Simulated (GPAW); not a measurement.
# Bi: plasmons and their dispersion

What would EELS show for Bi at finite q? The cell comes from an older database entry, whose edges can differ from later determinations, mostly by under a per cent.

Method: DFT, PBE, plane-wave PAW (GPAW data sets), scalar-relativistic, RPA, finite momentum transfer, in GPAW 26.7.0.

Most raw output is cut from this account.

The database entry behind the starting cell lists a temperature near 78 K, so it need not match the best structure at ambient conditions.

## (1) Set-up

The structure is trigonal, space group R-3m (No. 166). The conventional cell has a = 4.535 Å, b = 4.535 Å, c = 11.814 Å, α = 90.00°, β = 90.00°, γ = 120.00°. Nearest to Bi lie 3 Bi at 3.06 Å.

## (2) Ground state

The self-consistent density comes first; it also tells whether there is a gap, which decides the occupations and the need for a Drude term.

This step: DFT, PBE, plane-wave PAW (GPAW data sets), scalar-relativistic, ground state (GPAW 26.7.0).

File gs.py:

```python
from ase import Atoms
from ase.dft.bandgap import bandgap
from gpaw import GPAW, PW, FermiDirac

atoms = Atoms(['Bi', 'Bi'],
              cell=[[2.267500000000, 1.309141735400, 3.938000000000],
                    [-2.267500000000, 1.309141735400, 3.938000000000],
                    [0.000000000000, -2.618283470800, 3.938000000000]],
              scaled_positions=[[0.766000000000, 0.766000000000, 0.766000000000],
                                [0.234000000000, 0.234000000000, 0.234000000000]],
              pbc=[True, True, True])
atoms.calc = GPAW(mode=PW(500), xc='PBE', kpts={'size': (6, 6, 6), 'gamma': True},
                  occupations=FermiDirac(0.05), maxiter=150, txt='gs.txt')
print('energy (eV)', atoms.get_potential_energy())
print('Fermi level (eV)', atoms.calc.get_fermi_level())
print('valence electrons', atoms.calc.get_number_of_electrons())
print('gap (eV)', bandgap(atoms.calc, output=None)[0])
print('direct gap (eV)', bandgap(atoms.calc, direct=True, output=None)[0])
atoms.calc.write('gs.gpw')
```

Command:

```bash
$ OMP_NUM_THREADS=1 python gs.py
```

Elapsed: 17 s, on 1 thread of Intel Xeon at 2.70GHz, shared host; peak memory 0.16 GiB.

This step gave:

- energy: -9.360 eV
- Fermi energy: 6.067 eV
- electrons: 30

There are states at the Fermi level within the smearing, so the occupations stay smeared.

## (3) Bands for the response

The response needs many more empty bands than the density does.

This step: DFT, PBE, plane-wave PAW (GPAW data sets), scalar-relativistic, bands at fixed density (GPAW 26.7.0).

File nscf.py:

```python
from ase.dft.bandgap import bandgap
from gpaw import GPAW, FermiDirac

calc = GPAW('gs.gpw').fixed_density(kpts={'size': (12, 12, 12), 'gamma': True}, nbands=73, convergence={'bands': 67},
                                    occupations=FermiDirac(0.05), txt='nscf.txt')
print('gap (eV)', bandgap(calc, output=None)[0])
print('direct gap (eV)', bandgap(calc, direct=True, output=None)[0])
print('top band over the Fermi level (eV)', min(calc.get_eigenvalues(kpt=k)[66] for k in range(len(calc.get_ibz_k_points()))) - calc.get_fermi_level())
calc.write('full.gpw', mode='all')
```

Command:

```bash
$ OMP_NUM_THREADS=1 python nscf.py
```

The job ended after 11 min (1 thread; peak memory 0.61 GiB).

## (4) Loss at finite momentum

At finite momentum transfer the loss function −Im 1/ε shows plasmons and single-particle transitions.

This step: DFT, PBE, plane-wave PAW (GPAW data sets), scalar-relativistic, RPA, finite momentum transfer (GPAW 26.7.0).

File eels.py:

```python
import numpy as np
from gpaw.response.df import DielectricFunction

df = DielectricFunction('full.gpw', frequencies={'type': 'nonlinear', 'domega0': 0.03, 'omega2': 8},
                        ecut=50,
                        eta=0.15,
                        nbands=67,
                        txt='df.txt')
for i, q_c in enumerate([[0.0833333333, 0.0000000000, 0.0000000000], [0.1666666667, 0.0000000000, 0.0000000000], [0.2500000000, 0.0000000000, 0.0000000000], [0.3333333333, 0.0000000000, 0.0000000000], [0.4166666667, 0.0000000000, 0.0000000000]]):
    df.get_eels_spectrum(xc='RPA', q_c=np.array(q_c), filename=f'eels_{i}.csv')
```

Command:

```bash
$ OMP_NUM_THREADS=1 python eels.py
```

It took 17 min on 1 thread; peak memory 0.35 GiB.

This step gave:

| Property | Result |
| --- | --- |
| centre of weight of the strongest loss peak in the window | 14.21 eV |

The momentum lies along (0.82, 0.47, 0.32); sum at mesh points, not converged in k. Loss function −Im 1/ε(q,E) against energy loss; read off at these points:

```csv
energy loss (eV),q = 0.14 Å⁻¹,q = 0.28 Å⁻¹,q = 0.42 Å⁻¹,q = 0.56 Å⁻¹,q = 0.70 Å⁻¹
0.0,0,0,0,0,0
2.0,0.0161,0.0154,0.0164,0.0145,0.0149
4.0,0.0758,0.0555,0.0414,0.0511,0.0627
6.0,0.213,0.238,0.169,0.115,0.131
8.0,0.270,0.309,0.416,0.550,0.567
10.0,0.600,0.598,0.526,0.455,0.484
12.0,1.48,1.38,1.17,0.919,0.703
13.7,2.55,2.15,1.87,1.45,1.07
14.0,2.50,2.28,1.92,1.56,1.10
14.3,2.44,2.33,1.95,1.62,1.24
14.4,2.42,2.32,1.96,1.61,1.24
16.0,1.54,1.67,1.78,1.70,1.47
16.9,1.53,1.63,1.75,1.80,1.65
18.0,0.936,1.01,1.20,1.46,1.64
20.0,0.300,0.364,0.441,0.559,0.744
22.0,0.125,0.138,0.166,0.206,0.274
24.0,0.283,0.285,0.296,0.310,0.334
26.0,0.354,0.354,0.359,0.365,0.377
28.0,0.376,0.375,0.375,0.381,0.396
30.0,0.166,0.173,0.186,0.196,0.204
32.0,0.167,0.173,0.178,0.185,0.192
34.0,0.177,0.180,0.183,0.184,0.186
36.0,0.180,0.180,0.181,0.182,0.186
```

The loss function −Im 1/ε(q,E) (q = 0.14 Å⁻¹) has its highest peak at 13.7 eV.

## (5) Summary of results

| Quantity | Value |
| --- | --- |
| centre of weight of the strongest loss peak in the window (loss at finite momentum, q = 0.14 per Å) | 14.2 eV |

**Reading.** At q = 0.14 Å⁻¹ the loss function has distinct maxima near 13.7 eV, 16.6 eV and 28.1 eV. Loss at finite momentum: the centre of weight of the main loss peak, taken over the points above half height, moves from 14.2 eV at q = 0.14 Å⁻¹ to 16.6 eV at 0.70 Å⁻¹. Heights and fine structure depend on the k-mesh and the broadening typed. Spin-orbit coupling is left out although heavy atoms are present. The window ends at 36 eV, and stronger loss can lie above it. 

[Machine, clock and banner lines and Python warnings are left out of the logs.]

[Logs are printed without paths, hosts, clocks, repeated set-up lines and the standing remarks that a program may print on its own settings, such as how far it seeks lower states.]

[Hosts, paths, dates, database ids (printed as entryN), source tags and the programs' standing remarks are cut or masked in the printed files.]
